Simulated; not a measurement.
# YCo₅: spin-wave stiffness, Bloch fall of the magnetisation and Curie temperature from the nearest exchange shells

YCo₅ belongs to the family of hard cobalt magnets that are used hot. I want to know how much magnetisation thermal spin waves remove at room temperature, and whether a few exchange couplings also fix the Curie temperature. A full calculation exists for the stiffness and for $T_C$; this entry checks both by hand.

## Inputs

The cell is the measured one, unrelaxed; the starting structure came from the Crystallography Open Database. The couplings are computed, not measured.

| quantity | symbol | value | unit | origin |
| --- | --- | --- | --- | --- |
| sum of zJR² over the further shells, out to 6.5 Å | $\Sigma_{rest}$ | 156 | meV Å² | computed [1] |
| spin moment of the cell | $M_{cell}$ | 7.136 | μB | computed [1] |
| Co atoms in the cell | $n$ | 5 | – | from the cell |
| cell volume | $V$ | 84.1 | Å³ | from the cell |
| temperature | $T$ | 300 | K | chosen condition |

[1] Computed: unnamed code, PBEsol, k mesh 10×10×10, smearing 0.1 eV, couplings from the magnetic force theorem on the ferromagnetic state.

Constants: $k_B$ = 8.6173×10⁻⁵ eV/K.

Co–Co couplings, E = −Σ over ordered pairs i ≠ j of J_ij e_i·e_j (unit vectors, each pair counted twice, J > 0 parallel) (computed: unnamed code, PBEsol, k mesh 10×10×10, smearing 0.1 eV, couplings from the magnetic force theorem on the ferromagnetic state):

| shell | distance R (Å) | neighbours z | J (meV) |
| --- | --- | --- | --- |
| 1 | 2.450 | 4.800 | 16.70 |
| 2 | 2.470 | 2.400 | 15.11 |
| 3 | 2.850 | 1.200 | 6.666 |
| 4 | 3.980 | 2 | 1.232 |
| 5 | 4.270 | 9.600 | 1.812 |

The neighbour numbers $z$ are averages over the five Co atoms of the cell, hence the fractions.

## From couplings to stiffness

I start from unit vectors $\mathbf e_i$ along the moments, with each pair counted twice:

$$E=-\sum_{i\neq j}J_{ij}\,\mathbf e_i\cdot\mathbf e_j .$$

With $g=2$, a moment of $m$ Bohr magnetons carries angular momentum $\hbar m/2$. The torque comes from $\partial E/\partial\mathbf e_i=-2\sum_jJ_{ij}\mathbf e_j$, so

$$\hbar\,\dot{\mathbf e}_i=-\frac4m\sum_jJ_{ij}\,\mathbf e_i\times\mathbf e_j .$$

For small tilts I keep linear terms only. With $\varepsilon=e_x+ie_y$,

$$\hbar\,\dot\varepsilon_i=\frac{4i}{m}\sum_jJ_{ij}(\varepsilon_i-\varepsilon_j),$$

and a plane wave gives

$$\hbar\omega(\mathbf q)=\frac4m\,[J(0)-J(\mathbf q)],\qquad J(\mathbf q)=\sum_{\mathbf R}J_{\mathbf R}\cos(\mathbf q\cdot\mathbf R).$$

This treats all Co atoms as equivalent, although there are two kinds. At small $q$ the averaging is harmless: all moments precess together, and neither Co site has a polar direction, so no term linear in $q$ distorts the mode. Adding the five site equations leaves the average moment and the average couplings.

Expanding the cosine gives $J(0)-J(\mathbf q)\simeq\sum J(\mathbf q\cdot\mathbf R)^2/2$. The mean of $(\mathbf q\cdot\mathbf R)^2$ over directions is $q^2R^2/3$, hence

$$\hbar\omega=Dq^2,\qquad D=\frac{2}{3m}\sum zJR^2 .$$

The first shell contributes

$$z_1J_1R_1^2=4.800\times16.70\times2.450^2=481.2\ \text{meV Å}^2 .$$

All five listed shells give

$$\begin{aligned}\Sigma={}&4.800\times16.70\times2.450^2+2.400\times15.11\times2.470^2\\&+1.200\times6.666\times2.850^2+2\times1.232\times3.980^2\\&+9.600\times1.812\times4.270^2=1124\ \text{meV Å}^2 .\end{aligned}$$

The fifth shell alone supplies 317.2 meV Å², though its coupling is weak: $R^2$ favours distant atoms. I therefore also work the stiffness with the further shells out to 6.5 Å.

The moment per Co atom, with the small induced moment on Y absorbed in it, is

$$m=\frac{M_{cell}}{n}=\frac{7.136}{5}=1.43\ \mu_B .$$

The two stiffnesses are

$$D_5=\frac{2\times1124}{3\times1.43}=524\ \text{meV Å}^2,$$

$$D=\frac{2\,(\Sigma+\Sigma_{rest})}{3m}=\frac{2\times(1124+156)}{3\times1.43}=597\ \text{meV Å}^2 .$$

## Magnons at 300 K

Magnons are bosons. I extend the integral over $q$ to infinity, because thermal magnons have $q\sim\sqrt{k_BT/D}$, roughly 0.2 Å⁻¹, far inside the zone. Expanding the Bose factor leaves Gaussian integrals:

$$n_m=\int\!\frac{d^3q}{(2\pi)^3}\sum_{l=1}^{\infty}e^{-lDq^2/k_BT}=\sum_{l=1}^{\infty}\left(\frac{k_BT}{4\pi Dl}\right)^{3/2}=\zeta(\tfrac32)\left(\frac{k_BT}{4\pi D}\right)^{3/2}.$$

With $k_BT=8.6173\times10^{-5}\times10^3\times300=25.85$ meV and $\zeta(\tfrac32)=2.612$,

$$n_m=2.612\left(\frac{25.85}{4\pi\times597}\right)^{3/2}=5.28\times10^{-4}\ \text{Å}^{-3}.$$

Each magnon removes $2\mu_B$, so

$$\frac{\Delta M}{M}=\frac{2n_mV}{M_{cell}}=\frac{2\times5.28\times10^{-4}\times84.1}{7.136}=1.24\,\% .$$

I have left out the anisotropy gap $\Delta$, which matters in a strongly uniaxial magnet. At small $q$ the occupation is $k_BT/(Dq^2+\Delta)$ instead of $k_BT/Dq^2$. The loss is

$$\frac{k_BT}{2\pi^2D}\int_0^\infty\frac{\Delta\,dq}{Dq^2+\Delta}=\frac{k_BT\sqrt\Delta}{4\pi D^{3/2}},$$

a fraction of about $1.4\sqrt{\Delta/k_BT}$ of $n_m$. A gap of roughly 1 meV would remove about a quarter of the magnons. Magnon interactions and single-particle excitations act the other way, and I have estimated neither. The 1.24 % is therefore the loss to free, gapless magnons at the computed stiffness, not a prediction of the whole fall of the magnetisation up to 300 K.

## Curie temperature

For classical spins I replace the fixed length of each $\mathbf e_i$ by a fixed average length, enforced by a multiplier $\lambda$. The energy becomes $\sum_{\mathbf q}[\lambda-J(\mathbf q)]\,|\mathbf e_{\mathbf q}|^2$, and each of the three components of a mode holds $k_BT/2$. Unit mean length requires

$$\frac{3k_BT}{2}\left\langle\frac1{\lambda-J(\mathbf q)}\right\rangle=1 .$$

Order sets in when $\lambda$ reaches $J(0)$, which gives the RPA condition

$$k_BT_C=\frac23\left\langle\frac1{J(0)-J(\mathbf q)}\right\rangle^{-1}.$$

Now comes the crude step. I use $J(0)-J(\mathbf q)=mDq^2/4$ everywhere, in a sphere holding one state per Co atom. Counting states, $\frac{4\pi}{3}q_D^3\,V/(2\pi)^3=n$, so

$$q_D=\left(\frac{6\pi^2n}{V}\right)^{1/3}=\left(\frac{6\pi^2\times5}{84.1}\right)^{1/3}=1.521\ \text{Å}^{-1}.$$

The mean is

$$\frac{3}{q_D^3}\int_0^{q_D}\frac{4}{mDq^2}\,q^2\,dq=\frac{12}{mDq_D^2},$$

and therefore

$$T_C=\frac{mDq_D^2}{18k_B}=\frac{1.43\times597\times1.521^2}{18}\times\frac{10^{-3}}{8.6173\times10^{-5}}=1270\ \text{K}.$$

## Against the full calculation and experiment

| quantity | by hand | reference | unit | hand value less reference |
| --- | --- | --- | --- | --- |
| spin-wave stiffness, listed shells | 524 | 574 (a) | meV Å² | −50 (−8.7 %) |
| spin-wave stiffness, with further shells | 597 | 574 (a) | meV Å² | +23 (+4.0 %) |
| Curie temperature | 1270 | 843 (b) | K | +427 (+51 %) |
| Curie temperature | 1270 | 987 (c) | K | +283 (+29 %) |

(a) Full calculation: unnamed code, PBEsol, k mesh 10×10×10, smearing 0.1 eV, the program's own stiffness from the magnon dispersion at small q with all couplings, mean of the three axes.

(b) Full calculation: unnamed code, PBEsol, k mesh 10×10×10, smearing 0.1 eV, RPA sum with the full J(q).

(c) Measured: "Rare-earth/transition-metal magnetic interactions in pristine and (Ni,Fe)-doped YCo5 and GdCo5" (2017, arXiv:1708.00288); literature value; value from a review article; reported measurements range over 980-1000 K; not quite like for like: hot.

The full stiffness lies between my two values. Since it also rests on force-theorem couplings at the same level, this tests the truncation and not the couplings themselves. In the full calculation the couplings beyond 6.5 Å make a small net negative contribution, which accounts for most of the remaining 4.0 %; a slightly larger Co moment there accounts for the rest. The magnetisation loss has no row in the table: I have not compared it with a measured magnetisation curve, and agreement in the stiffness does not replace that test.

The Curie temperature fails, 51 % above the RPA sum with the full $J(\mathbf q)$. It even breaks an upper bound. $J(\mathbf q)$ averages to zero over the zone, and a harmonic mean cannot exceed the plain mean, so the RPA condition allows at most the mean-field value $k_BT=\frac23J(0)$. With $J(0)$ summed as $zJ$ over the listed shells, this bound lies below my 1270 K, and so does the mean-field temperature of the full calculation with all couplings. The parabola is the main cause, as the couplings show. Averaged over directions, a shell contributes $zJ[1-\sin(qR)/qR]$, which levels off near $zJ$, while the parabola continues as $zJ(qR)^2/6$. At $q_D$ the parabola is already about twice too high for the first shell, and worse for the fifth, whose $zJ$ is only 17.40 meV. Positive distant couplings stiffen the long waves, and the parabola wrongly carries that stiffness to the zone boundary.

My value is nearer to the measured 987 K (literature value, arXiv:1708.00288; reports range over 980–1000 K), but only because the full RPA result lies roughly 140 K below experiment and my error is upward. The measurement also refers to a hot, expanded lattice, the calculation to the room-temperature cell.

## What limits the result

For the stiffness, the limiting input is the common scale of the couplings. $D$ is proportional to it and $\Delta M/M$ goes as its power $-3/2$: couplings 10 % too large make $D$ 10 % too large and the fall about 13 % too small. The moment matters as well: $M_{cell}$ is the computed spin moment, without the orbital part, and at fixed couplings an error in it enters $D$ as $1/m$ and $\Delta M/M$ as $\sqrt m$. For the fall, what I left out can weigh more than these inputs: a gap of roughly 1 meV alone takes away about a quarter, and the processes that add to the loss are not estimated. The couplings also presuppose the ferromagnetic state; the run made no stability check and no search for a lower state. $T_C$ is also proportional to the couplings, and $m$ cancels in $mD$, but there the parabola costs far more than the roughly 140 K between the full RPA sum and experiment. The five listed shells thus come within 8.7 % of the stiffness of the full calculation, and the further shells out to 6.5 Å bring this to 4.0 %; neither figure is a test against a measured stiffness. The loss of 1.24 % that follows is an estimate of the free-magnon part only, untested against measurement. The shells do not fix the Curie temperature by way of the stiffness, because that needs $J(\mathbf q)$ over the whole zone and not its parabola at small $q$.

Cost of the run (SCF, exchange couplings and bands, from a saved state, PBEsol, spin-polarised, YCo5, 6 atoms, k-mesh 10×10×10, cutoff 420 eV): 37 s of wall time on 8 threads of Intel Xeon at 2.70GHz, shared host. The earlier runs whose files it reads are not counted.
